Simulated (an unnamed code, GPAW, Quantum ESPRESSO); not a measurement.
# Simulated XPS, UPS and emission spectra of NaScSe2, part 5 of 9

Wanted: projected DOS of NaScSe2, weighted into photoemission and X-ray emission spectra, at several levels of theory.

unnamed code, Quantum ESPRESSO 7.5 and GPAW 26.7.0; DFT, PBE, plane-wave PAW, default files, scalar-relativistic (the session's first sound run).

So far. Step 4 (With LDA): At this level the gap is 1.15 eV on the path. Step 6 (Quantum ESPRESSO: self-consistent run): At this level the gap is 1.26 eV on the k-mesh of the self-consistent run, which can miss the band edges.

## 8. Projected DOS and spectra

Level of this step: DFT, PBE, plane waves, ultrasoft GBRV pseudopotentials, scalar-relativistic (Quantum ESPRESSO).

projwfc.x splits the states by atom and shell, which the spectra need, since each shell has its own cross section.

Input file projwfc.in:

```
&projwfc
  prefix = 'pes'
  outdir = './tmp'
  filpdos = 'pes'
  ngauss = 0
  degauss = 0.00735
  DeltaE = 0.05
  Emin = -21.47
  Emax = 18.53
/
```

Launch:

```console
> OMP_NUM_THREADS=1 mpirun -n 2 projwfc.x -nk 2 -in projwfc.in > projwfc.out
```

What it wrote:

```text
[banner, memory and clock lines left out]
Program PROJWFC v.7.5 starts

          URL

     ./tmp/pes.save/

     IMPORTANT: XC functional enforced from input :
     Exchange-correlation= PBE
                           (   1   4   3   4   0   0   0)
     Any further DFT definition will be discarded
     Please, verify this is what you really want

     G-vector sticks info

     Check: negative core charge=   -0.000001

     Gaussian broadening (read from input): ngauss,degauss=   0    0.007350

     Calling projwave ....

  Problem Sizes
  natomwfc =           26
  nbnd     =           28
  nkstot   =          189
  npwx     =         2669
  nkb      =           67

     Atomic states used for projection
     (read from pseudopotential files):

     state #   1: atom   1 (Se ), wfc  1 (l=0 m= 1)
     state #   2: atom   1 (Se ), wfc  2 (l=1 m= 1)
     state #   3: atom   1 (Se ), wfc  2 (l=1 m= 2)
     state #   4: atom   1 (Se ), wfc  2 (l=1 m= 3)
     state #   5: atom   2 (Se ), wfc  1 (l=0 m= 1)
     state #   6: atom   2 (Se ), wfc  2 (l=1 m= 1)
     state #   7: atom   2 (Se ), wfc  2 (l=1 m= 2)
     state #   8: atom   2 (Se ), wfc  2 (l=1 m= 3)
     state #   9: atom   3 (Sc ), wfc  1 (l=0 m= 1)
     state #  10: atom   3 (Sc ), wfc  2 (l=1 m= 1)
     state #  11: atom   3 (Sc ), wfc  2 (l=1 m= 2)
     state #  12: atom   3 (Sc ), wfc  2 (l=1 m= 3)
     state #  13: atom   3 (Sc ), wfc  3 (l=0 m= 1)
     state #  14: atom   3 (Sc ), wfc  4 (l=2 m= 1)
     state #  15: atom   3 (Sc ), wfc  4 (l=2 m= 2)
     state #  16: atom   3 (Sc ), wfc  4 (l=2 m= 3)
     state #  17: atom   3 (Sc ), wfc  4 (l=2 m= 4)
     state #  18: atom   3 (Sc ), wfc  4 (l=2 m= 5)
     state #  19: atom   3 (Sc ), wfc  5 (l=1 m= 1)
     state #  20: atom   3 (Sc ), wfc  5 (l=1 m= 2)
     state #  21: atom   3 (Sc ), wfc  5 (l=1 m= 3)
     state #  22: atom   4 (Na ), wfc  1 (l=0 m= 1)
     state #  23: atom   4 (Na ), wfc  2 (l=1 m= 1)
     state #  24: atom   4 (Na ), wfc  2 (l=1 m= 2)
     state #  25: atom   4 (Na ), wfc  2 (l=1 m= 3)
     state #  26: atom   4 (Na ), wfc  3 (l=0 m= 1)

 k =   0.0000000000  0.0000000000  0.0000000000
==== e(   1) =   -45.37617 eV ====
     psi = 0.991*[#  22]+0.004*[#  26]+0.002*[#  13]+0.002*[#   2]+0.002*[#   6]

    |psi|^2 = 1.000
==== e(   2) =   -43.62259 eV ====
     psi = 0.975*[#   9]+0.010*[#  26]+0.006*[#   2]+0.006*[#   6]+0.001*[#  13]

    |psi|^2 = 1.000
==== e(   3) =   -22.23889 eV ====
     psi = 0.993*[#  10]+0.003*[#  19]+0.001*[#   1]+0.001*[#   5]
    |psi|^2 = 1.000
==== e(   4) =   -22.19731 eV ====
     psi = 0.496*[#  11]+0.496*[#  12]+0.003*[#  20]+0.003*[#  21]
    |psi|^2 = 1.000
==== e(   5) =   -22.19731 eV ====
     psi = 0.496*[#  11]+0.496*[#  12]+0.003*[#  20]+0.003*[#  21]
    |psi|^2 = 1.000
==== e(   6) =   -17.29734 eV ====
     psi = 0.995*[#  23]+0.004*[#  19]
    |psi|^2 = 1.000
==== e(   7) =   -17.29713 eV ====
     psi = 0.500*[#  24]+0.500*[#  25]
    |psi|^2 = 1.000
==== e(   8) =   -17.29713 eV ====
     psi = 0.500*[#  24]+0.500*[#  25]
    |psi|^2 = 1.000
==== e(   9) =    -6.67968 eV ====
     psi = 0.302*[#   1]+0.302*[#   5]+0.242*[#  13]+0.140*[#  26]+0.007*[#   9]
          +0.002*[#   2]+0.002*[#   6]+0.002*[#  22]+0.001*[#  14]
    |psi|^2 = 1.000
==== e(  10) =    -5.81382 eV ====
     psi = 0.357*[#   1]+0.357*[#   5]+0.277*[#  19]+0.005*[#  10]+0.002*[#  23]

    |psi|^2 = 1.000
==== e(  11) =     1.87837 eV ====
     psi = 0.331*[#   2]+0.331*[#   6]+0.125*[#  26]+0.120*[#  14]+0.075*[#  13]
          +0.005*[#   9]+0.004*[#   1]+0.004*[#   5]+0.004*[#  22]
    |psi|^2 = 0.999
==== e(  12) =     4.19198 eV ====
     psi = 0.158*[#   3]+0.158*[#   4]+0.158*[#   7]+0.158*[#   8]+0.132*[#  17]
          +0.132*[#  18]+0.051*[#  15]+0.051*[#  16]
    |psi|^2 = 0.998
==== e(  13) =     4.19198 eV ====
     psi = 0.158*[#   3]+0.158*[#   4]+0.158*[#   7]+0.158*[#   8]+0.132*[#  17]
          +0.132*[#  18]+0.051*[#  15]+0.051*[#  16]
    |psi|^2 = 0.998
==== e(  14) =     5.49222 eV ====
     psi = 0.487*[#   2]+0.487*[#   6]+0.011*[#  19]+0.003*[#   1]+0.003*[#   5]
          +0.001*[#  23]+0.001*[#  10]
    |psi|^2 = 0.994
==== e(  15) =     5.93315 eV ====
     psi = 0.245*[#   3]+0.245*[#   4]+0.245*[#   7]+0.245*[#   8]+0.009*[#  20]
          +0.009*[#  21]
    |psi|^2 = 0.997
==== e(  16) =     5.93315 eV ====
     psi = 0.245*[#   3]+0.245*[#   4]+0.245*[#   7]+0.245*[#   8]+0.009*[#  20]
          +0.009*[#  21]
    |psi|^2 = 0.997
[...]
psi = 0.321*[#  15]+0.321*[#  16]+0.168*[#  17]+0.168*[#  18]
[...]
psi = 0.321*[#  15]+0.321*[#  16]+0.168*[#  17]+0.168*[#  18]
[...]
psi = 0.814*[#  14]+0.081*[#  26]+0.029*[#  13]+0.023*[#   2]+0.023*[#   6]
          +0.001*[#   1]+0.001*[#   5]
[...]
psi = 0.401*[#  26]+0.197*[#  13]+0.180*[#   1]+0.180*[#   5]+0.017*[#  14]
          +0.006*[#   2]+0.006*[#   6]+0.006*[#   9]+0.003*[#  22]
[...]
psi = 0.188*[#  17]+0.188*[#  18]+0.118*[#  15]+0.118*[#  16]+0.089*[#   3]
          +0.089*[#   4]+0.089*[#   7]+0.089*[#   8]
[...]
psi = 0.188*[#  17]+0.188*[#  18]+0.118*[#  15]+0.118*[#  16]+0.089*[#   3]
          +0.089*[#   4]+0.089*[#   7]+0.089*[#   8]
[...]
psi = 0.621*[#  19]+0.119*[#   1]+0.119*[#   5]+0.009*[#   2]+0.009*[#   6]
          +0.001*[#  23]
[...]
psi = 0.293*[#  20]+0.293*[#  21]+0.002*[#   3]+0.002*[#   4]+0.002*[#   7]
          +0.002*[#   8]+0.002*[#  11]+0.002*[#  12]
[...]
+0.002*[#   8]+0.002*[#  11]+0.002*[#  12]
[...]
+0.006*[#   1]+0.006*[#   5]+0.002*[#   9]
[...]
psi = 0.006*[#  17]+0.006*[#  18]+0.003*[#  15]+0.003*[#  16]
[...]
psi = 0.006*[#  17]+0.006*[#  18]+0.003*[#  15]+0.003*[#  16]
[...]
k =   0.0000000000 -0.1783534369  0.0292321047
[...]
+0.005*[#  21]
[...]
psi = 0.993*[#  10]+0.003*[#  19]+0.001*[#   1]+0.001*[#   5]
[...]
psi = 0.496*[#  11]+0.496*[#  12]+0.002*[#  20]+0.002*[#  21]
[...]
psi = 0.496*[#  11]+0.496*[#  12]+0.003*[#  20]+0.003*[#  21]
[...]
psi = 0.499*[#  24]+0.499*[#  25]+0.001*[#  23]
[...]
psi = 0.500*[#  24]+0.500*[#  25]
[...]
psi = 0.994*[#  23]+0.004*[#  19]
[...]
+0.015*[#  21]+0.007*[#   9]+0.002*[#   2]+0.002*[#   6]+0.001*[#  22]

[...]
psi = 0.498*[#  24]+0.498*[#  25]
[...]
psi = 0.500*[#  24]+0.500*[#  25]
[...]
psi = 0.996*[#  23]
[...]
+0.002*[#  10]+0.001*[#  22]
[...]
+0.002*[#  10]+0.001*[#  14]
[...]
+0.001*[#  11]+0.001*[#  12]
[...]
+0.001*[#  20]+0.001*[#  21]
[...]
k =   0.0000000000 -0.8917671846  0.1461605236
[...]
+0.002*[#   7]+0.002*[#   8]
[...]
psi = 0.498*[#  24]+0.498*[#  25]
[...]
psi = 0.500*[#  24]+0.500*[#  25]
[...]
psi = 0.997*[#  23]
[...]
+0.001*[#  11]+0.001*[#  12]
[...]
k =   0.0000000000  1.0701206215 -0.1753926283
[...]
psi = 0.498*[#  24]+0.498*[#  25]
[...]
psi = 0.997*[#  23]
[...]
psi = 0.465*[#  17]+0.465*[#  18]+0.033*[#  15]+0.033*[#  16]
[...]
k =  -0.1544586073 -0.0891767185  0.0584642094
[...]
psi = 0.993*[#  10]+0.003*[#  19]+0.001*[#   1]+0.001*[#   5]
[...]
psi = 0.499*[#  24]+0.499*[#  25]+0.001*[#  23]
[...]
k =  -0.1544586073 -0.2675301554  0.0876963142
[...]
psi = 0.497*[#  24]+0.497*[#  25]+0.006*[#  23]
[...]
k =  -0.1544586073 -0.4458835923  0.1169284189
[...]
psi = 0.495*[#  11]+0.495*[#  12]+0.003*[#  20]+0.003*[#  21]
[...]
psi = 0.498*[#  24]+0.498*[#  25]+0.003*[#  23]
[...]
psi = 0.993*[#  23]+0.002*[#  19]+0.002*[#  24]+0.002*[#  25]
[...]
k =  -0.1544586073 -0.6242370292  0.1461605236
[...]
psi = 0.499*[#  24]+0.499*[#  25]+0.001*[#  23]
[...]
k =  -0.1544586073 -0.8025904661  0.1753926283
[...]
psi = 0.997*[#  23]
[...]
k =  -0.1544586073  1.1592973400 -0.1461605236
[...]
psi = 0.498*[#  24]+0.498*[#  25]
[...]
psi = 0.500*[#  24]+0.500*[#  25]
[...]
psi = 0.997*[#  23]
[...]
k =  -0.1544586073  0.9809439031 -0.1169284189
[...]
psi = 0.498*[#  24]+0.498*[#  25]
[...]
psi = 0.500*[#  24]+0.500*[#  25]
[...]
psi = 0.997*[#  23]
[...]
+0.001*[#   5]
[...]
k =  -0.1544586073  0.8025904661 -0.0876963142
[...]
p
[... cut ...]
#  13]+0.002*[#   3]
[...]
psi = 0.498*[#  24]+0.498*[#  25]+0.001*[#  19]
[...]
psi = 0.500*[#  24]+0.500*[#  25]
[...]
psi = 0.996*[#  23]
[...]
+0.001*[#  10]
[...]
+0.001*[#  22]
[...]
+0.012*[#   4]+0.012*[#   7]+0.012*[#   8]
[...]
+0.005*[#  19]
[...]
+0.011*[#   7]+0.011*[#   8]+0.009*[#   9]
[...]
+0.003*[#   5]+0.002*[#   9]+0.002*[#  22]
[...]
+0.005*[#  16]+0.004*[#  17]+0.004*[#  18]+0.001*[#  22]
[...]
k =  -0.1544586073 -0.0891767185  0.4092494661
[...]
psi = 0.978*[#  22]+0.018*[#  19]+0.001*[#   2]+0.001*[#   6]
[...]
psi = 0.496*[#  11]+0.496*[#  12]+0.002*[#  20]+0.002*[#  21]
[...]
psi = 0.496*[#  11]+0.496*[#  12]+0.003*[#  20]+0.003*[#  21]
[...]
psi = 0.499*[#  24]+0.499*[#  25]+0.002*[#  23]
[...]
psi = 0.500*[#  24]+0.500*[#  25]
[...]
psi = 0.995*[#  23]+0.001*[#  13]
[...]
+0.003*[#  22]+0.003*[#  13]+0.002*[#  15]+0.002*[#  16]
[...]
+0.001*[#   3]+0.001*[#   4]+0.001*[#   7]+0.001*[#   8]
[...]
+0.019*[#  16]+0.011*[#   1]+0.011*[#   5]+0.004*[#  14]
[...]
+0.003*[#  18]
[...]
+0.010*[#   4]+0.010*[#   7]+0.010*[#   8]
[...]
+0.002*[#  13]+0.002*[#  22]
[...]
+0.001*[#  15]+0.001*[#  16]+0.001*[#   9]
[...]
+0.004*[#  13]+0.001*[#  20]+0.001*[#  21]
[...]
+0.001*[#  19]
[...]
+0.002*[#  11]+0.002*[#  12]+0.001*[#   2]+0.001*[#   6]
[...]
+0.002*[#   1]+0.002*[#   5]+0.002*[#  15]+0.002*[#  16]
[...]
+0.004*[#   6]
[...]
k =  -0.1544586073  1.8727110877  0.0876963142
[...]
psi = 0.978*[#  22]+0.019*[#  19]+0.001*[#   2]+0.001*[#   6]
[...]
psi = 0.991*[#  10]+0.003*[#  26]+0.001*[#   1]+0.001*[#   5]
[...]
psi = 0.496*[#  11]+0.496*[#  12]+0.002*[#  13]
[...]
psi = 0.495*[#  11]+0.495*[#  12]+0.003*[#  20]+0.003*[#  21]
[...]
psi = 0.499*[#  24]+0.499*[#  25]
[...]
psi = 0.496*[#  24]+0.496*[#  25]+0.007*[#  23]
[...]
psi = 0.989*[#  23]+0.003*[#  24]+0.003*[#  25]
[...]
+0.001*[#  13]
[...]
+0.004*[#  21]+0.003*[#  19]+0.002*[#  15]+0.002*[#  16]
[...]
+0.003*[#  19]+0.001*[#  20]+0.001*[#  21]
[...]
+0.001*[#  20]+0.001*[#  21]
[...]
+0.001*[#  20]+0.001*[#  21]
    |psi|^2 = 0.989
==== e(  20) =     9.22314 eV ====
     psi = 0.148*[#  17]+0.148*[#  18]+0.136*[#  15]+0.136*[#  16]+0.065*[#  26]
[...]
+0.002*[#  22]+0.001*[#  13]
    |psi|^2 = 0.975
==== e(  21) =     9.80028 eV ====
     psi = 0.170*[#  17]+0.170*[#  18]+0.140*[#  15]+0.140*[#  16]+0.078*[#   3]
[...]
+0.003*[#   1]+0.003*[#   5]+0.002*[#   2]+0.002*[#   6]
    |psi|^2 = 0.963
==== e(  22) =    11.80700 eV ====
     psi = 0.272*[#  26]+0.140*[#  13]+0.069*[#   1]+0.069*[#   5]+0.065*[#   2]
[...]
+0.015*[#   3]+0.015*[#   4]+0.015*[#   7]+0.015*[#   8]+0.006*[#  19]
          +0.006*[#  15]+0.006*[#  16]+0.003*[#  14]
    |psi|^2 = 0.876
==== e(  23) =    12.09354 eV ====
     psi = 0.500*[#  19]+0.057*[#   1]+0.057*[#   5]+0.028*[#   3]+0.028*[#   4]
          +0.028*[#   7]+0.028*[#   8]+0.017*[#  15]+0.017*[#  16]+0.017*[#   2]
          +0.017*[#   6]+0.013*[#  20]+0.013*[#  21]+0.009*[#  17]+0.009*[#  18]
          +0.008*[#  22]+0.001*[#  26]
    |psi|^2 = 0.846
==== e(  24) =    12.68343 eV ====
     psi = 0.170*[#  13]+0.157*[#  26]+0.070*[#   2]+0.070*[#   6]+0.048*[#  20]
          +0.048*[#  21]+0.047*[#   1]+0.047*[#   5]+0.011*[#  14]+0.010*[#  17]
          +0.010*[#  18]+0.008*[#   3]+0.008*[#   4]+0.008*[#   7]+0.008*[#   8]
          +0.002*[#  15]+0.002*[#  16]
    |psi|^2 = 0.724
==== e(  25) =    13.89812 eV ====
     psi = 0.218*[#  13]+0.204*[#  20]+0.204*[#  21]+0.014*[#   9]+0.008*[#   3]
          +0.008*[#   4]+0.008*[#   7]+0.008*[#   8]+0.005*[#  14]+0.005*[#  26]
          +0.003*[#  19]+0.003*[#  17]+0.003*[#  18]+0.003*[#   2]+0.003*[#   6]
          +0.001*[#  11]+0.001*[#  12]
    |psi|^2 = 0.700
==== e(  26) =    14.48131 eV ====
     psi = 0.043*[#  26]+0.029*[#  13]+0.014*[#  19]+0.007*[#  20]+0.007*[#  21]
          +0.006*[#   2]+0.006*[#   6]+0.002*[#   1]+0.002*[#   5]+0.002*[#  14]
          +0.001*[#  15]+0.001*[#  16]
    |psi|^2 = 0.123
==== e(  27) =    14.89231 eV ====
     psi = 0.142*[#  20]+0.142*[#  21]+0.048*[#  19]+0.026*[#  26]+0.017*[#  13]
          +0.003*[#   1]+0.
```

Numbers from this step:

| Property | Result |
| --- | --- |
| gap from the DOS mesh | 1.263 eV |
| share of occupied states in no projected shell | 0.0022 of the occupied states in the window |

The DOS has structure finer than the step of the table below, so its rows give means over 1 eV, whole bins alone (the curve runs from -25.0 to 8.47 eV). Peaks (eV: height): total -23.2: 31.5, -11.7: 10.5, -1.7: 9.56, 2.8: 8.61; Se 4p -3.2: 4.67, -1.7: 7.06, 3.9: 1.21; Se 4s -11.7: 8.25; Sc 3d -1.7: 2.15, 2.8: 7.83, 3.9: 3.42; Sc 4p -11.7: 1.51, -3.2: 0.863, 6.0: 0.719, 8.2: 0.799.

* holds the states left over by the projection beside any projected weight of its own. Table of DOS by E, zero at the valence-band maximum; means over each step; 7 of 9 lines; values in states/eV/cell:

| E (eV) | total | Se 4p | Se 4s | Sc 3d | Sc 4p | Sc 4s | Na 3s |
| --- | --- | --- | --- | --- | --- | --- | --- |
| -24 | 0.0178 | 2.1e-5 | 0 | 0 | 1.2e-5 | 1.3e-6 | 3.2e-6 |
| -23 | 5.98 | 0.00682 | 8.0e-4 | 3.4e-4 | 0.00399 | 4.5e-4 | 8.6e-4 |
| -22 | 0 | 0 | 0 | 0 | 0 | 0 | 0 |
| -21 | 0 | 0 | 0 | 0 | 0 | 0 | 0 |
| -20 | 0 | 0 | 0 | 0 | 0 | 0 | 0 |
| -19 | 0 | 0 | 0 | 0 | 0 | 0 | 0 |
| -18 | 0 | 0 | 0 | 0 | 0 | 0 | 0 |
| -17 | 0 | 0 | 0 | 0 | 0 | 0 | 0 |
| -16 | 0 | 0 | 0 | 0 | 0 | 0 | 0 |
| -15 | 0 | 0 | 0 | 0 | 0 | 0 | 0 |
| -14 | 0 | 0 | 0 | 0 | 0 | 0 | 0 |
| -13 | 0.0853 | 3.7e-4 | 0.0535 | 8.7e-5 | 0.00437 | 0.0196 | 0.00716 |
| -12 | 3.80 | 0.00414 | 2.88 | 0.149 | 0.557 | 0.138 | 0.0708 |
| -11 | 0.115 | 2.0e-5 | 0.0942 | 0.00708 | 0.0129 | 2.7e-4 | 5.3e-4 |
| -10 | 0 | 0 | 0 | 0 | 0 | 0 | 0 |
| -9 | 0 | 0 | 0 | 0 | 0 | 0 | 0 |
| -8 | 0 | 0 | 0 | 0 | 0 | 0 | 0 |
| -7 | 0 | 0 | 0 | 0 | 0 | 0 | 0 |
| -6 | 0 | 0 | 0 | 0 | 0 | 0 | 0 |
| -5 | 0 | 0 | 0 | 0 | 0 | 0 | 0 |
| -4 | 0.998 | 0.697 | 0.0141 | 0.110 | 0.0249 | 0.107 | 0.0427 |
| -3 | 3.20 | 2.27 | 0.0736 | 0.313 | 0.323 | 0.122 | 0.0886 |
| -2 | 4.64 | 3.50 | 0.0287 | 0.857 | 0.142 | 0.0475 | 0.0434 |
| -1 | 2.81 | 2.43 | 0.0197 | 0.225 | 0.0730 | 0.0143 | 0.0306 |
| 0 | 0.353 | 0.324 | 9.4e-4 | 0.0187 | 0.00507 | 0.00126 | 6.4e-4 |
| 1 | 0.197 | 0.0141 | 0.00111 | 0.165 | 6.8e-4 | 0.00260 | 0.00411 |
| 2 | 2.84 | 0.223 | 0.0164 | 2.44 | 0.00995 | 0.0241 | 0.0515 |
| 3 | 4.07 | 0.331 | 0.0959 | 3.36 | 0.0381 | 0.0397 | 0.144 |
| 4 | 2.98 | 0.626 | 0.156 | 1.86 | 0.0748 | 0.0231 | 0.0896 |
| 5 | 1.13 | 0.121 | 0.120 | 0.0871 | 0.253 | 0.120 | 0.286 |
| 6 | 2.39 | 0.263 | 0.160 | 0.121 | 0.559 | 0.236 | 0.367 |
| 7 | 2.60 | 0.192 | 0.0601 | 0.0883 | 0.328 | 0.228 | 0.300 |

Simulated valence spectra by photon energy, shown to 13 eV, since a deeper line would dwarf them at some energies; the 100 % can be that line's tail at the edge; this run's widths, added to any smearing of the DOS itself: Gaussian 0.45 eV, Lorentzian 0.1 eV plus 0.08 an eV of depth. The intensity by binding energy, zero at the valence-band maximum; values in % of the maximum within 13 eV:

| binding energy (eV) | 21.2 eV | 100 eV | 1486.7 eV | 5414.7 eV | 8047.8 eV |
| --- | --- | --- | --- | --- | --- |
| -1 | 1.12 | 1.57 | 1.40 | 1.22 | 0.965 |
| 0 | 7.68 | 5.45 | 9.22 | 7.54 | 5.70 |
| 1 | 54.4 | 38.1 | 62.8 | 51.0 | 38.3 |
| 2 | 82.7 | 82.3 | 83.2 | 67.1 | 50.6 |
| 3 | 47.0 | 39.3 | 54.8 | 46.2 | 35.7 |
| 4 | 17.4 | 15.8 | 20.4 | 17.3 | 13.4 |
| 5 | 2.10 | 3.04 | 2.89 | 2.71 | 2.24 |
| 6 | 0.856 | 2.20 | 1.64 | 1.80 | 1.60 |
| 7 | 0.482 | 2.17 | 1.50 | 1.90 | 1.79 |
| 8 | 0.313 | 2.47 | 1.84 | 2.60 | 2.52 |
| 9 | 0.221 | 3.20 | 2.89 | 4.43 | 4.37 |
| 10 | 0.164 | 5.24 | 6.34 | 10.2 | 10.2 |
| 11 | - | 15.7 | 25.5 | 42.4 | 42.4 |
| 12 | - | 30.2 | 53.9 | 89.8 | 89.8 |

Spectra as before, but with a recipe of its own (widths, and in some runs the light), which changes peak heights and what is resolved: Gaussian 0.45 eV, Lorentzian 0.1 eV plus 0.08 times the binding energy, unpolarised light, analyser at 54.7°, Fermi edge at 77 K; some photon energies differ too.

(Continued in part 6 of 9.)

[Logs are printed without paths, hosts, clocks, repeated set-up lines and the standing remarks that a program may print on its own settings, such as how far it seeks lower states.]

[Hosts, paths, dates, database ids (printed as entryN), source tags and the programs' standing remarks are cut or masked in the printed files.]

[Maps of the electrostatic potential energy from the unnamed code leave out the sawtooth potential of an applied field or a dipole correction, so their vacuum need not be flat; work functions include it.]

[Peak lists hold at most the 14 tallest peaks of each spectrum; further lines can be left out.]
